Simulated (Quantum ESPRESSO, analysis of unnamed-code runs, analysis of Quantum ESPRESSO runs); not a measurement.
# Reproducing a measured local vibrational mode: Si donor on a Ga site in GaAs (Quantum ESPRESSO), part 2 of 2

How near does this set-up come to the measured local vibrational mode? Subject: Si donor on a Ga site in GaAs. Set-up: PBE, GBRV 1.5 PBE, 32-site cell, measured lattice, k: 2x2x2 shifted. The model is a cell of 32 host atoms with 1 Ga taken out and 1 Si put in. The frequencies come from force constants among the defect atom and its neighbours, with the masses of the isotopes named. The measured lattice removes the functional's error in the volume.

Quantum ESPRESSO 7.5; PBE, GBRV 1.5 PBE, 32-site cell, measured lattice, k: 2x2x2 shifted.

So far: Starting point; Relaxation, charge +1.

## 3. Atom Si7 moved by 0.015 A along x

Force constants come from the forces after small displacements; symmetry gives the rest. One such run is shown.

This step: Quantum ESPRESSO plane-wave DFT, PBE, GBRV 1.5 PBE potentials; single point of a defect supercell.

pw.in

```
&CONTROL
  calculation = 'scf'
  prefix = 'pwscf'
  outdir = './tmp'
  pseudo_dir = './pseudo'
  tprnfor = .true.
  disk_io = 'low'
/
&SYSTEM
  ibrav = 0
  nat = 32
  ntyp = 3
  ecutwfc = 45
  ecutrho = 360
  nbnd = 188
  occupations = 'smearing'
  smearing = 'fd'
  degauss = 0.00073499
  tot_charge = 1
/
&ELECTRONS
  conv_thr = 1d-10
  electron_maxstep = 100
  mixing_beta = 0.5
/
ATOMIC_SPECIES
Ga    69.7230 ga_pbe_v1.4.uspp.F.UPF
Si    28.0850 si_pbe_v1.uspp.F.UPF
As    74.9216 as_pbe_v1.uspp.F.UPF
CELL_PARAMETERS angstrom
  -5.6537000000    5.6537000000   -5.6537000000
   5.6537000000    5.6537000000    5.6537000000
   5.6537000000   -5.6537000000   -5.6537000000
ATOMIC_POSITIONS crystal
Ga    -0.0021320285    0.0010425835   -0.0021320285
Ga    -0.0021320285    0.2478679715    0.7510425835
Ga     0.0031746120    0.5000000000    0.5021320285
Ga     0.0031746120    0.7521320285    0.2500000000
[... 2 atom lines left out ...]
Si     0.2500000000    0.5013265649    0.2513265649
[... 2 atom lines left out ...]
Ga     0.5021320285    0.2531746120    0.2500000000
Ga     0.5021320285    0.5000000000    0.0031746120
Ga     0.4968253880    0.7468253880    0.7489574165
[... 3 atom lines left out ...]
Ga     0.7489574165    0.7468253880    0.4968253880
[... 2 atom lines left out ...]
As     0.0059513197    0.5000000000    0.2500000000
[... 2 atom lines left out ...]
As     0.2500000000    0.2559513197    0.2500000000
As     0.2500000000    0.5000000000    0.0059513197
[... 4 atom lines left out ...]
As     0.4940486803    0.7440486803    0.4940486803
[... 3 atom lines left out ...]
As     0.7518192829    0.7498878868    0.2500000000
K_POINTS automatic
2 2 2 1 1 1
```

Launch:

```bash
OMP_NUM_THREADS=1 pw.x -in pw.in > pw.out
```

Output:

```text
[banner, memory and clock lines left out]
          URL

     Message from routine setup:
     using ibrav=0 with symmetry is DISCOURAGED, use correct ibrav instead

     G-vector sticks info

     bravais-lattice index     =            0
     lattice parameter (alat)  =      18.5051  a.u.
     unit-cell volume          =    4878.1469 (a.u.)^3
     number of atoms/cell      =           32
     number of atomic types    =            3
     number of electrons       =       368.00
     number of Kohn-Sham states=          188
     kinetic-energy cutoff     =      45.0000  Ry
     charge density cutoff     =     360.0000  Ry
     scf convergence threshold =      1.0E-10
     mixing beta               =       0.5000
     number of iterations used =            8  plain     mixing
     Exchange-correlation= SLA  PW   PBE  PBE
                           (   1   4   3   4   0   0   0)

     celldm(1)=  18.505135  celldm(2)=   0.000000  celldm(3)=   0.000000
     celldm(4)=   0.000000  celldm(5)=   0.000000  celldm(6)=   0.000000

     crystal axes: (cart. coord. in units of alat)
               a(1) = (  -0.577350   0.577350  -0.577350 )
               a(2) = (   0.577350   0.577350   0.577350 )
               a(3) = (   0.577350  -0.577350  -0.577350 )

     reciprocal axes: (cart. coord. in units 2 pi/alat)
               b(1) = (  0.000000  0.866025 -0.866025 )
               b(2) = (  0.866025  0.866025 -0.000000 )
               b(3) = (  0.866025  0.000000 -0.866025 )

     PseudoPot. # 1 for Ga read from file:
     ga_pbe_v1.4.uspp.F.UPF
     Pseudo is Ultrasoft + core correction, Zval = 19.0
     Generated by new atomic code, or converted to UPF format
     Using radial grid of  871 points,  6 beta functions with:
                l(1) =   0
                l(2) =   0
                l(3) =   1
                l(4) =   1
                l(5) =   2
                l(6) =   2
     Q(r) pseudized with  8 coefficients,  rinner =    1.250   1.250   1.250
                                                       1.250   1.250

     PseudoPot. # 2 for Si read from file:
     si_pbe_v1.uspp.F.UPF
     Pseudo is Ultrasoft + core correction, Zval =  4.0
     Generated by new atomic code, or converted to UPF format
     Using radial grid of  899 points,  6 beta functions with:
                l(1) =   0
                l(2) =   0
                l(3) =   1
                l(4) =   1
[...]
Q(r) pseudized with  8 coefficients,  rinner =    0.900   0.900   0.900
                                                       0.900   0.900

     PseudoPot. # 3 for As read from file:
     as_pbe_v1.uspp.F.UPF
     Pseudo is Ultrasoft + core correction, Zval =  5.0
     Generated by new atomic code, or converted to UPF format
     Using radial grid of  875 points,  6 beta functions with:
[...]
l(2) =   0
                l(3) =   1
                l(4) =   1
                l(5) =   2
                l(6) =   2
     Q(r) pseudized with  8 coefficients,  rinner =    1.300   1.300   1.300
                                                       1.300   1.300

     atomic species   valence    mass     pseudopotential
     Ga               19.00    69.72300     Ga( 1.00)
     Si                4.00    28.08500     Si( 1.00)
     As                5.00    74.92160     As( 1.00)

      4 Sym. Ops. (no inversion) found ( 3 have fractional translation)

   Cartesian axes

     site n.     atom                  positions (alat units)
         1        Ga     tau(   1) = (   0.0006019   0.0006019   0.0030638  )
         2        Ga     tau(   2) = (   0.5779522  -0.2917389  -0.2892771  )
         3        Ga     tau(   3) = (   0.5767483   0.0006019  -0.0030638  )
         4        Ga     tau(   4) = (   0.5767483   0.2917389   0.2880732  )
         5        Ga     tau(   5) = (   0.2886751  -0.2886751  -0.5773503  )
         6        Ga     tau(   6) = (   0.2917389   0.0006019  -0.2880732  )
         7        Si     tau(   7) = (   0.2902069   0.2886751   0.0000000  )
         8        Ga     tau(   8) = (   0.2917389   0.5767483   0.2880732  )
         9        Ga     tau(   9) = (  -0.0006019  -0.0006019  -0.5742865  )
        10        Ga     tau(  10) = (   0.0006019   0.2917389  -0.2880732  )
        11        Ga     tau(  11) = (   0.0006019   0.5767483  -0.0030638  )
        12        Ga     tau(  12) = (   0.5767483   0.2856113  -0.2880732  )
        13        Ga     tau(  13) = (  -0.2886751   0.2886751  -0.5773503  )
        14        Ga     tau(  14) = (  -0.2917389   0.5779522  -0.2892771  )
        15        Ga     tau(  15) = (   0.2886751   0.2886751  -0.5773503  )
        16        Ga     tau(  16) = (   0.2856113   0.5767483  -0.2880732  )
        17        As     tau(  17) = (   0.4320271  -0.4341278  -0.4318976  )
        18        As     tau(  18) = (   0.4341278  -0.1453232  -0.1454527  )
        19        As     tau(  19) = (   0.4295767   0.1477736   0.1409016  )
        20        As     tau(  20) = (   0.4341278   0.4341278   0.4339983  )
        21        As     tau(  21) = (   0.1453232  -0.1432225  -0.4318976  )
        22        As     tau(  22) = (   0.1477736   0.1477736  -0.1409016  )
[...]
iteration #  5     ecut=    45.00 Ry     beta= 0.50
     Davidson diagonalization with overlap
     ethr =  9.53E-06,  avg # of iterations = 10.0

     total energy              =   -6885.38332742 Ry
     estimated scf accuracy    <       0.03321265 Ry

     iteration #  6     ecut=    45.00 Ry     beta= 0.50
     Davidson diagonalization with overlap
     ethr =  9.03E-06,  avg # of iterations =  2.0

     total energy              =   -6885.39000681 Ry
     estimated scf accuracy    <       0.00049748 Ry

     iteration #  7     ecut=    45.00 Ry     beta= 0.50
     Davidson diagonalization with overlap
     ethr =  1.35E-07,  avg # of iterations =  8.0

     total energy              =   -6885.39035470 Ry
     estimated scf accuracy    <       0.00021594 Ry

     iteration #  8     ecut=    45.00 Ry     beta= 0.50
     Davidson diagonalization with overlap
     ethr =  5.87E-08,  avg # of iterations =  3.3

     total energy              =   -6885.39041469 Ry
     estimated scf accuracy    <       0.00004096 Ry

     iteration #  9     ecut=    45.00 Ry     beta= 0.50
     Davidson diagonalization with overlap
     ethr =  1.11E-08,  avg # of iterations =  4.0

     total energy              =   -6885.39041571 Ry
     estimated scf accuracy    <       0.00002295 Ry

     iteration # 10     ecut=    45.00 Ry     beta= 0.50
     Davidson diagonalization with overlap
     ethr =  6.24E-09,  avg # of iterations =  2.0

     total energy              =   -6885.39041921 Ry
     estimated scf accuracy    <       0.00000196 Ry

     iteration # 11     ecut=    45.00 Ry     beta= 0.50
     Davidson diagonalization with overlap
     ethr =  5.32E-10,  avg # of iterations =  4.7

     total energy              =   -6885.39042031 Ry
     estimated scf accuracy    <       0.00000023 Ry

     iteration # 12     ecut=    45.00 Ry     beta= 0.50
     Davidson diagonalization with overlap
     ethr =  6.26E-11,  avg # of iterations =  4.3

     total energy              =   -6885.39042028 Ry
     estimated scf accuracy    <       0.00000020 Ry

     iteration # 13     ecut=    45.00 Ry     beta= 0.50
     Davidson diagonalization with overlap
     ethr =  5.48E-11,  avg # of iterations =  2.0

     total energy              =   -6885.39042032 Ry
     estimated scf accuracy    <          3.6E-09 Ry

     iteration # 14     ecut=    45.00 Ry     beta= 0.50
     Davidson diagonalization with overlap
     ethr =  9.91E-13,  avg # of iterations =  6.3

     total energy              =   -6885.39042032 Ry
     estimated scf accuracy    <          3.3E-10 Ry

     iteration # 15     ecut=    45.00 Ry     beta= 0.50
     Davidson diagonalization with overlap
     ethr =  1.00E-13,  avg # of iterations =  4.7

     total energy              =   -6885.39042032 Ry
     estimated scf accuracy    <          1.5E-10 Ry

     iteration # 16     ecut=    45.00 Ry     beta= 0.50
     Davidson diagonalization with overlap
     ethr =  1.00E-13,  avg # of iterations =  2.0

     End of self-consistent calculation

          k = 0.4330 0.4330-0.4330 ( 24868 PWs)   bands (ev):

   -87.1141 -87.1140 -87.1113 -87.1113 -87.1112 -87.1112 -87.1083 -87.1082
   -87.1082 -87.1081 -87.1055 -87.1054 -87.1053 -87.1052 -87.1029 -87.1029
   -87.1028 -87.1028 -87.1008 -87.1008 -87.1001 -87.1001 -87.1000 -87.1000
   -87.0984 -87.0984 -87.0984 -87.0983 -87.0977 -87.0977 -87.0957 -87.0957
   -87.0956 -87.0956 -87.0933 -87.0932 -87.0791 -87.0790 -87.0790 -87.0755
   -87.0754 -87.0754 -87.0754 -87.0754 -87.0754  -7.6181  -7.6155  -7.6150
    -7.6149  -7.6142  -7.6129  -7.6128  -7.6126  -7.6117  -7.5952  -7.5933
    -7.5915  -7.5640  -7.5554  -7.5548  -7.5541  -7.5103  -7.5099  -7.5096
    -7.5086  -7.5084  -7.5073  -7.5069  -7.5067  -7.4949  -7.4948  -7.4944
    -7.4940  -7.4935  -7.4932  -7.4928  -7.4922  -7.4913  -7.4910  -7.4893
[...]
8.4015   8.5568   8.5622   8.5677

          k = 0.0000 0.4330 0.0000 ( 24879 PWs)   bands (ev):

[...]
8.5520   8.9639   9.1867   9.2620

          k = 0.4330 0.0000 0.0000 ( 24879 PWs)   bands (ev):

[...]
0.9730   0.9738   1.2532   2.3413   2.4243   2.4362   2.5607   3.2503
     3.2535   3.2590   3.4203   3.8383   4.0429   4.0477   4.0612   4.5219
     4.5253   4.5366   4.8022   4.8225   4.8240   4.8261   4.8410   4.8704
     4.8708   4.8951   4.8954   4.9098   4.9344   5.1373   5.7627   5.7777
     5.7879   5.8953   5.9693   5.9754   6.0198   6.0494   6.4976   6.4983
     8.5520   8.9641   9.1865   9.2588

     the Fermi energy is     7.8530 ev

!    total energy              =   -6885.39042032 Ry
     estimated scf accuracy    <          1.5E-11 Ry
     smearing contrib. (-TS)   =       0.00000000 Ry
     internal energy E=F+TS    =   -6885.39042032 Ry

     The total energy is F=E-TS. E is the sum of the following terms:
     one-electron contribution =   -6211.92479517 Ry
     hartree contribution      =    3228.42165778 Ry
     xc contribution           =   -1237.41401494 Ry
     ewald contribution        =   -2664.47326800 Ry

     convergence has been achieved in  16 iterations

     Forces acting on atoms (cartesian axes, Ry/au):

     atom    1 type  1   force =    -0.00017399   -0.00030206    0.00016001
     atom    2 type  1   force =    -0.00017399   -0.00016001    0.00030206
     atom    3 type  1   force =     0.00059925   -0.00046361   -0.00031360
     atom    4 type  1   force =     0.00059925    0.00031360    0.00046361
     atom    5 type  1   force =    -0.00026821   -0.00000000   -0.00000000
     atom    6 type  1   force =    -0.00012788   -0.00023977   -0.00023977
     atom    7 type  2   force =    -0.00713693    0.00000000    0.00000000
     atom    8 type  1   force =    -0.00012788    0.00023977    0.00023977
     atom    9 type  1   force =     0.00059925    0.00046361    0.00031360
     atom   10 type  1   force =    -0.00017399    0.00016001   -0.00030206
[...]
atom   28 type  3   force =     0.00179188    0.00115981   -0.00115981
     atom   29 type  3   force =    -0.00004696   -0.00031171    0.00003461
     atom   30 type  3   force =    -0.00004696   -0.00003461    0.00031171
     atom   31 type  3   force =    -0.00004696    0.00003461   -0.00031171
     atom   32 type  3   force =    -0.00004696    0.00031171   -0.00003461

     Total force =     0.008931     Total SCF correction =     0.000019
```

## 4. Local vibrational modes

Analysis of the runs above: force constants by central differences of Quantum ESPRESSO plane-wave DFT, PBE, GBRV 1.5 PBE potentials forces among the atoms nearest to a defect, the others at rest.

The modes with the largest weight on the probed atoms (the light atom of a pair), for the masses of each isotope. Modes of the displaced atoms (local only where they lie over the host's phonons):

```csv
isotopes,mode (cm⁻¹),share of the defect atoms
n,376,0.819
n,376,0.819
n,376,0.819
```

## 5. Summary of results

```
distance from the defect atom to its nearest neighbour : 2.390 Å
threefold local mode of 28Si                           : 376 cm⁻¹
```

What this shows: Threefold local mode of 28Si: computed 376 cm⁻¹, measured 384 cm⁻¹; 8 cm⁻¹ (2 %) below the measurement. Only the named neighbours move, so modes near the host's band are approximate.

[Logs are printed without paths, hosts, clocks, repeated set-up lines and the standing remarks that a program may print on its own settings, such as how far it seeks lower states.]

[Hosts, paths, dates, database ids (printed as entryN), source tags and the programs' standing remarks are cut or masked in the printed files.]

[For some hosts the program warned that the k-mesh of the response run may be too coarse for force constants and the static dielectric constant; such warnings are not shown here.]
